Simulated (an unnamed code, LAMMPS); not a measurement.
# Amorphous Hg30S30 (60 atoms): a short ab initio trajectory

Aim: follow amorphous Hg30S30 (60 atoms) for a short time with forces from DFT, then look at structure and electrons in the last frame.

Method: Kohn-Sham DFT, PBE, PAW (set soft_2, large core), plane waves, in the unnamed code.

### 1. Starting point

The cell holds 60 atoms: 30 Hg and 30 S. Its edges and angles: a = 11.639 Å, b = 11.639 Å, c = 11.639 Å, α = 90.0°, β = 90.0°, γ = 90.0°. 60 atoms (30 Hg, 30 S) placed at random at 7.35 g/cm³, melted at 2500 K for 10 ps at fixed volume with the Stillinger-Weber II-VI potential (Zhou et al., Phys. Rev. B 88, 085309 (2013)). Quenched from 2500 K to 300 K at 5 K/ps and fixed volume, held 5 ps, then minimised at fixed cell.

Limits known from the start: The quench rate of 5 K/ps is orders of magnitude faster than experiment, which tends to freeze in extra defects. The network of bonds at the start is that of the classical potential that made the cell. The Brillouin zone is sampled at Γ only, in a cell whose shortest periodic width is 12 Å. The levels lack spin–orbit coupling, which is large for the heavy elements here.

### 2. The classical run that made the cell

A classical potential supplies the starting structure, since it reaches far longer times than DFT.

This step: classical MD, Stillinger-Weber II-VI potential (Zhou et al., Phys. Rev. B 88, 085309 (2013)) (LAMMPS 22 Jul 2025 - Update 4).

File in.lmp:

```
# melt-quench of Hg30S30
units metal
atom_style atomic
boundary p p p
region box block 0 11.6394 0 11.6394 0 11.6394
create_box 2 box
mass 1 200.5920   # Hg
mass 2 32.0600   # S
create_atoms 1 random 30 449185 NULL overlap 2.14 maxtry 2000
create_atoms 2 random 30 449192 NULL overlap 2.14 maxtry 2000
pair_style sw
pair_coeff * * CdTeZnSeHgS0.sw Hg S
neigh_modify delay 0 every 1 check yes
thermo_style custom step time temp pe press density
thermo_modify norm yes
timestep 0.001
thermo 100
min_style cg
minimize 1e-4 1e-4 200 2000
reset_timestep 0
velocity all create 2500 449186 mom yes dist gaussian
fix lim all nve/limit 0.05
fix lan all langevin 2500 2500 0.1 449187 zero yes
thermo 500
run 1000 post no
unfix lim
unfix lan
thermo 1666
fix md all nvt temp 2500 2500 0.1
run 10000 post no
unfix md
thermo 44000
fix md all nvt temp 2500 300 0.1
run 440000 post no
unfix md
thermo 2500
fix md all nvt temp 300 300 0.1
run 5000 post no
unfix md
thermo 100
min_style cg
minimize 0 1e-3 2000 20000
write_dump all custom glass.dump id type xs ys zs modify sort id
```

The run is started by

```console
$ lmp -in in.lmp -log none -nocite
```

Numbers of over 12 decimals in the logs are rounded to 6 here.

Output:

```text
LAMMPS (22 Jul 2025 - Update 4)
Created orthogonal box = (0 0 0) to (11.6394 11.6394 11.6394)
Created 30 atoms
Created 30 atoms
   Step          Time           Temp          PotEng         Press         Density
         0   0              0              0.68590378     476362.72      7.3499659
        72   0.072          0             -1.6998605      4284.5644      7.3499659
Minimization stats:
  Stopping criterion = energy tolerance
  Energy initial, next-to-last, final =
      0.68590377523754  -1.69969967623136  -1.69986049625049
  Force two-norm initial, final = 91.263668 0.32353809
[... 33 lines left out ...]
    455000   455            306.08045     -1.7817963     -6538.3677      7.3499659
    456000   456            317.14723     -1.7903603     -12483.582      7.3499659
   Step          Time           Temp          PotEng         Press         Density
    456000   456            317.14723     -1.7903603     -12483.582      7.3499659
    456062   456.062        317.14723     -1.8247498     -8770.6967      7.3499659
Minimization stats:
  Stopping criterion = force tolerance
  Energy initial, next-to-last, final =
      -1.7903602901496   -1.8247497797233  -1.82474978089949
  Force two-norm initial, final = 6.131473 0.00089720952
  Iterations, force evaluations = 62 124
```

### 3. Single point at the start

The forces at the start show how far the geometry lies from a minimum of this functional.

File input.yaml:

```yaml
crystal:
  lattice:
    - [11.6394, 0.0, 0.0]
    - [0.0, 11.6394, 0.0]
    - [0.0, 0.0, 11.6394]
  atoms:
    - { symbol: Hg, position: [0.75485, 0.95446, 0.53228] }
    - { symbol: Hg, position: [0.95634, 0.35106, 0.41256] }
    - { symbol: Hg, position: [0.80859, 0.50247, 0.67578] }
    - { symbol: Hg, position: [0.92684, 0.61035, 0.92301] }
    - { symbol: Hg, position: [0.45804, 0.96236, 0.16965] }
    - { symbol: Hg, position: [0.93359, 0.73243, 0.45412] }
    - { symbol: Hg, position: [0.09775, 0.99902, 0.35715] }
    - { symbol: Hg, position: [0.83261, 0.1756, 0.71816] }
    - { symbol: Hg, position: [0.32498, 0.25486, 0.36251] }
    - { symbol: Hg, position: [0.80592, 0.83847, 0.1629] }
    - { symbol: Hg, position: [0.53535, 0.31889, 0.07159] }
    - { symbol: Hg, position: [0.10752, 0.42778, 0.16986] }
    - { symbol: Hg, position: [0.56954, 0.69216, 0.63883] }
    - { symbol: Hg, position: [0.15531, 0.77177, 0.12546] }
    - { symbol: Hg, position: [0.17353, 0.1376, 0.05812] }
    - { symbol: Hg, position: [0.31877, 0.81398, 0.45588] }
    - { symbol: Hg, position: [0.44197, 0.4519, 0.73914] }
    - { symbol: Hg, position: [0.97982, 0.95228, 0.85982] }
    - { symbol: Hg, position: [0.62847, 0.02096, 0.87848] }
    - { symbol: Hg, position: [0.109, 0.32723, 0.7829] }
    - { symbol: Hg, position: [0.58505, 0.68187, 0.95144] }
    - { symbol: Hg, position: [0.39764, 0.06126, 0.5451] }
    - { symbol: Hg, position: [0.42019, 0.59606, 0.21728] }
    - { symbol: Hg, position: [0.321, 0.8818, 0.84812] }
    - { symbol: Hg, position: [0.15857, 0.54452, 0.40662] }
    - { symbol: Hg, position: [0.12778, 0.67504, 0.65529] }
    - { symbol: Hg, position: [0.59183, 0.45178, 0.48124] }
    - { symbol: Hg, position: [0.65568, 0.2174, 0.36475] }
    - { symbol: Hg, position: [0.85462, 0.25208, 0.04797] }
    - { symbol: Hg, position: [0.77931, 0.57302, 0.21994] }
    - { symbol: S, position: [0.43653, 0.05448, 0.76863] }
    - { symbol: S, position: [0.00768, 0.16986, 0.91182] }
    - { symbol: S, position: [0.38621, 0.66322, 0.85454] }
    - { symbol: S, position: [0.59558, 0.52853, 0.11024] }
    - { symbol: S, position: [0.37975, 0.46942, 0.3922] }
    - { symbol: S, position: [0.01042, 0.24429, 0.6028] }
    - { symbol: S, position: [0.81209, 0.52981, 0.44275] }
    - { symbol: S, position: [0.671, 0.76239, 0.45762] }
    - { symbol: S, position: [0.88012, 0.95222, 0.34109] }
    - { symbol: S, position: [0.48537, 0.17407, 0.23518] }
    - { symbol: S, position: [0.788, 0.93193, 0.7531] }
    - { symbol: S, position: [0.85695, 0.198, 0.26865] }
    - { symbol: S, position: [0.11778, 0.54558, 0.83372] }
    - { symbol: S, position: [0.27427, 0.94156, 0.0537] }
    - { symbol: S, position: [0.62644, 0.13416, 0.56803] }
    - { symbol: S, position: [0.31145, 0.31901, 0.04578] }
    - { symbol: S, position: [0.12889, 0.21186, 0.26332] }
    - { symbol: S, position: [0.90838, 0.46205, 0.08509] }
    - { symbol: S, position: [0.13902, 0.88226, 0.72866] }
    - { symbol: S, position: [0.13158, 0.76703, 0.34416] }
    - { symbol: S, position: [0.61962, 0.87894, 0.04767] }
    - { symbol: S, position: [0.34331, 0.63503, 0.5894] }
    - { symbol: S, position: [0.25382, 0.58004, 0.06106] }
    - { symbol: S, position: [0.96707, 0.8017, 0.02047] }
    - { symbol: S, position: [0.67327, 0.23136, 0.92514] }
    - { symbol: S, position: [0.6428, 0.35596, 0.70279] }
    - { symbol: S, position: [0.16863, 0.05617, 0.5543] }
    - { symbol: S, position: [0.47423, 0.78985, 0.30591] }
    - { symbol: S, position: [0.32359, 0.27865, 0.80094] }
    - { symbol: S, position: [0.74331, 0.6839, 0.79671] }
kpoints:
  mp_grid: { grid: [1, 1, 1] }
hamiltonian:
  xc: pbe
  pseudopotentials: { kind: paw, core: large }
scf:
  occupations: { method: gaussian, width: 0.025 }
output:
  forces: true
```

The run is started by

```console
$ dft run input.yaml --threads 4 --pin off --max-ram 8192MiB --backend cpu --events-out ev --progress --plain --runs-dir out
```

Output:

```text
Engine: dft, aarch64-unknown-linux-gnu
Pseudopotentials: kind: paw
Pseudopotential: Hg, paw, valence charge 12, recommended cutoff 420 eV (normal), Hg.paw#standard-large-core
Pseudopotential: S, paw, valence charge 6, recommended cutoff 420 eV (normal), S.paw
[... 5 lines on functional and potentials left out ...]
Crystal: 60 atoms, lattice volume = 1576.855 Å³
Basis set: ecut = 420 eV, 31031 PW (Γ), exchange–correlation on 160×160×160 points (8 copies of the dense FFT grid, shifted against one another)
Bands: 330, of which v1, the nominal top of the filled ones, is band 270 counted from 1 (269 counted from 0)
Symmetry: 1 space group operations
Space group: P1 (ITA 1), of the structure as read, at distance tolerance 1.2e-4 Å
k-points: 1
[... 5 lines on functional and potentials left out ...]
Initial density: superposition of atomic densities (chi_scale 0.1, normalization cell, long waves kept (reshape's long-wave potential 0.32 eV rms))
Initial wavefunctions: pseudopotential atomic-orbital guess
Functional: x = pbe(κ = 0.804, μ = 0.219515), c = pbe(β = 0.066725)
SCF iter   1: F=—  HF=-357320.181651 eV  |F-HF|=—  |Δ(HF+E_count)|=         —  Δρ=2.38e-2  dr2=2.12e1  ethr=3.10e-3  ⟨swp⟩=7.0  Hψ=1394  notcnv=0  defer=12
preconditioner: auto → Resta (q_TF=auto, 2.282 Å⁻¹)  ε∞=7.0  [insulator: Δε(μ)=0.129 eV  Ē_g=8.866 eV  σ=0.025 eV  W_gap=1.00  n_scr=304 (ndim 8)  ℏωp=21.7 eV  f_vac=0.046  D(μ)=0.12/eV (n_scr^D=0)  ε∞_Penn≈7.0]
SCF iter   2: F=—  HF=-357318.267874 eV  |F-HF|=—  |Δ(HF+E_count)|=    1.91e0  Δρ=2.06e-2  dr2=2.33e1  ethr=3.10e-3  ⟨swp⟩=2.0  Hψ=392  notcnv=0  defer=50
preconditioner: auto → LDOS  [insulator: Δε(μ)=0.075 eV  Ē_g=8.942 eV  σ=0.025 eV  W_gap=0.97  n_scr=304 (ndim 8)  ℏωp=21.7 eV  f_vac=0.047  D(μ)=9.33/eV (n_scr^D=26)  ε∞_Penn≈6.9  β→1.0]
SCF iter   3: F=—  HF=-357317.046406 eV  |F-HF|=—  |Δ(HF+E_count)|=    1.22e0  Δρ=7.02e-3  dr2=2.09e0  ethr=3.10e-3  ⟨swp⟩=2.0  Hψ=343  notcnv=0  defer=50
SCF iter   4: F=—  HF=-357316.920270 eV  |F-HF|=—  |Δ(HF+E_count)|=   1.26e-1  Δρ=2.59e-3  dr2=1.99e-1  ethr=3.87e-4  ⟨swp⟩=2.0  Hψ=369  notcnv=0  defer=33
automatic band count: iteration 4 solves 313 bands in place of 330: the levels show a gap, and the empty bands left out lie too high to hold charge; the band table lists the bands solved (type scf.n_extra_bands for more)
SCF iter   5: F=—  HF=-357316.898150 eV  |F-HF|=—  |Δ(HF+E_count)|=   2.21e-2  Δρ=8.82e-4  dr2=2.92e-2  ethr=3.69e-5  ⟨swp⟩=2.0  Hψ=548  notcnv=0  defer=33
SCF iter   6: F=—  HF=-357316.897134 eV  |F-HF|=—  |Δ(HF+E_count)|=   1.02e-3  Δρ=4.75e-4  dr2=1.03e-2  ethr=5.41e-6  ⟨swp⟩=2.0  Hψ=368  notcnv=0  defer=33
SCF iter   7: F=—  HF=-357316.896894 eV  |F-HF|=—  |Δ(HF+E_count)|=   2.40e-4  Δρ=2.90e-4  dr2=3.59e-3  ethr=1.91e-6  ⟨swp⟩=1.0  Hψ=280  notcnv=0  defer=33
SCF iter   8: F=—  HF=-357316.896644 eV  |F-HF|=—  |Δ(HF+E_count)|=   2.50e-4  Δρ=1.72e-4  dr2=1.29e-3  ethr=6.66e-7  ⟨swp⟩=2.0  Hψ=281  notcnv=0  defer=33
SCF iter   9: F=—  HF=-357316.896508 eV  |F-HF|=—  |Δ(HF+E_count)|=   1.37e-4  Δρ=1.08e-4  dr2=4.63e-4  ethr=2.39e-7  ⟨swp⟩=2.0  Hψ=282  notcnv=0  defer=33
SCF iter  10: F=—  HF=-357316.896461 eV  |F-HF|=—  |Δ(HF+E_count)|=   4.65e-5  Δρ=6.13e-5  dr2=1.56e-4  ethr=8.57e-8  ⟨swp⟩=2.0  Hψ=333  notcnv=0  defer=33
SCF iter  11: F=—  HF=-357316.896447 eV  |F-HF|=—  |Δ(HF+E_count)|=   1.38e-5  Δρ=3.28e-5  dr2=4.83e-5  ethr=2.90e-8  ⟨swp⟩=2.0  Hψ=341  notcnv=0  defer=33
SCF iter  12: F=—  HF=-357316.896111 eV  |F-HF|=—  |Δ(HF+E_count)|=   3.37e-4  Δρ=1.72e-5  dr2=1.26e-5  ethr=8.94e-9  ⟨swp⟩=3.0  Hψ=573  notcnv=0  defer=33
SCF iter  13: F=—  HF=-357316.896109 eV  |F-HF|=—  |Δ(HF+E_count)|=   1.13e-6  Δρ=8.75e-6  dr2=3.13e-6  ethr=2.33e-9  ⟨swp⟩=2.0  Hψ=337  notcnv=0  defer=33
SCF iter  14: F=—  HF=-357316.896109 eV  |F-HF|=—  |Δ(HF+E_count)|=   2.54e-7  Δρ=4.57e-6  dr2=8.30e-7  ethr=5.80e-10  ⟨swp⟩=2.0  Hψ=337  notcnv=0  defer=33
SCF iter  15: F=—  HF=-357316.896109 eV  |F-HF|=—  |Δ(HF+E_count)|=   7.80e-8  Δρ=2.10e-6  dr2=1.76e-7  ethr=1.54e-10  ⟨swp⟩=2.0  Hψ=337  notcnv=0  defer=33
SCF iter  16: F=-357316.896109 eV  HF=-357316.896109 eV  |F-HF|=4.47e-8  |Δ(HF+E_count)|=   2.20e-8  Δρ=1.17e-6  dr2=5.50e-8  ethr=1.85e-11  ⟨swp⟩=3.0  Hψ=858  notcnv=0
SCF 1 converged in 16 iterations: F = -357316.896109 eV  dr2 = 5.50e-8
  greatest PAW one-centre occupation: 0.943 electrons in one spin orbital (limit 2), on the Hg atom at site 5 (counted from 0), in its partial waves of l = 2
SCF converged after 16 iterations
Free energy (F): -357316.896109 eV
Harris-Foulkes:  -357316.896109 eV  (|F-HF|=4.47e-8)
Internal energy: -357316.882138 eV  (E = F + TS)
E sigma→0 (E₀):  -357316.889123 eV
Entropy (-TS):   -0.013971 eV (-0.233 meV/atom)
Fermi energy:    6.276665 eV
--- Per-component energies (eV) ---
  E_band       = 284.726986
  E_kinetic    = 13712.088857
  E_local      = -30311.575063  (includes V_loc(G=0)·N_el)
  E_nonlocal   = 7740.255177
  E_hartree    = 10564.803330
  E_xc         = -11690.962233
  E_vxc        = -6881.268722  (∫ρ·V_xc dr)
  E_paw        = -313332.516620  (= ΣΔE_a)
  E_vpaw       = -5104.371100  (= ΣTr[D̂ρ^β])
  E_aug_tail   = -0.009160  (compensation charges beyond the density's cutoff)
  E_ewald      = -33998.966425
  E_smearing   = -0.013971  (= −TS)
  E_closure    = 0.000000  (closes the sum)
  Σ components = -357316.896109   (vs F -357316.896109, Δ=0.00e0)
--- Forces (eV/Å), atoms counted from 1 ---
  atom   1  Hg    -0.36999272     0.03417728    -0.21660318
  atom   2  Hg    -0.26443071    -0.23383930    -0.01247602
  atom   3  Hg    -0.22232445    -0.01760618     0.38866363
  atom   4  Hg     0.18080008    -0.21168297    -0.45077206
  atom   5  Hg    -0.07211383     0.26866412     0.31386786
  atom   6  Hg    -0.39034814     0.39951860    -0.02084836
  atom   7  Hg    -0.33651000     0.29712146     0.09906988
  atom   8  Hg    -0.09752864    -0.22545258    -0.22617323
  atom   9  Hg    -0.35431885     0.09844940    -0.27500087
  atom  10  Hg    -0.13064796     0.38611614     0.34639522
  atom  11  Hg    -0.16754316    -0.12623155    -0.39806520
  atom  12  Hg     0.58738172     0.31012466    -0.18414157
  atom  13  Hg    -0.19641347     0.13689436    -0.21945926
  atom  14  Hg     0.28553000    -0.65577811    -0.07727637
[...]
atom  59  S      0.06346823     0.12501067     1.30364905
  atom  60  S      0.40925085     0.03087724    -0.36583817
  max |Σ_I F_I| component: 3.08e-5 eV/Å
```

Wall time 18 s (4 threads of Arm Neoverse V1, shared host); peak memory 1.7 GiB.

The program notes that potentials were chosen by core size.

Numbers from this run:

| Item | Value |
| --- | --- |
| free energy | -357316.8961 eV |
| free energy per atom | -5955.2816 eV/atom |
| SCF cycles | 16 |
| r.m.s. force component | 0.3648 eV/Å |
| longest force | 1.311 eV/Å |
| Fermi energy | 6.277 eV |

The r.m.s. force component of 0.36 eV/Å sets the starting point.

Length of the force by element:

| element | coordination | atoms | mean length of the force (eV/Å) | spread | least | most |
| --- | --- | --- | --- | --- | --- | --- |
| Hg | all | 30 | 0.476 | 0.190 | 0.0796 | 0.999 |
| S | all | 30 | 0.661 | 0.314 | 0.186 | 1.31 |

(Continued in part 2 of 3.)

[Logs are printed without paths, hosts, clocks, repeated set-up lines and the standing remarks that a program may print on its own settings, such as how far it seeks lower states.]

[Hosts, paths, dates, database ids (printed as entryN), source tags and the programs' standing remarks are cut or masked in the printed files.]
